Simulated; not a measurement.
Records of electronic-structure calculations.

```xyz
6
Lattice="3.320 0.000 0.000 -1.660 2.876 0.000 0.000 0.000 15.126" Properties=species:S:1:pos:R:3 pbc="T T T" subject="MoSe2 (P6_3/mmc): phonons and vibrational spectra" method="DFT PBE, scalar-relativistic, plane waves, PAW; PAW set soft_1" program="unnamed code" settings_of_one_run="cutoff 420 eV, 9×9×2 k-mesh, fixed occupations, PAW set soft 1" cost="4 runs, 99 s in all on 4 threads of Arm Neoverse V2, shared host (the runs of this entry)" notes="The database entry behind the starting cell has ideal inner coordinates that were not refined. An optical mode within 15 cm⁻¹ of zero is at the mercy of small errors in the force constants, and even its sign is uncertain. These are harmonic frequencies at zero temperature: anharmonic shifts, linewidths and thermal expansion are left out." space_group_after_relaxation_within_0p01_a="P6_3/mmc" volume_per_atom="24.1 Å³" gap_on_the_k_mesh="1.43 eV" highest_optical_mode_at_the_zone_centre_no_lo_to_term="343 cm⁻¹" lowest_optical_zone_centre_mode="5.1 cm⁻¹" imaginary_modes_at_gamma_the_only_wavevector_solved="none"
Mo    0.000    1.917    3.782
Mo    1.660    0.959   11.345
Se    0.000    1.917    9.676
Se    1.660    0.959    2.113
Se    0.000    1.917   13.014
Se    1.660    0.959    5.450
```

[Logs are printed without paths, hosts, clocks, repeated set-up lines and the standing remarks that a program may print on its own settings, such as how far it seeks lower states.]

[Hosts, paths, dates, database ids (printed as entryN), source tags and the programs' standing remarks are cut or masked in the printed files.]
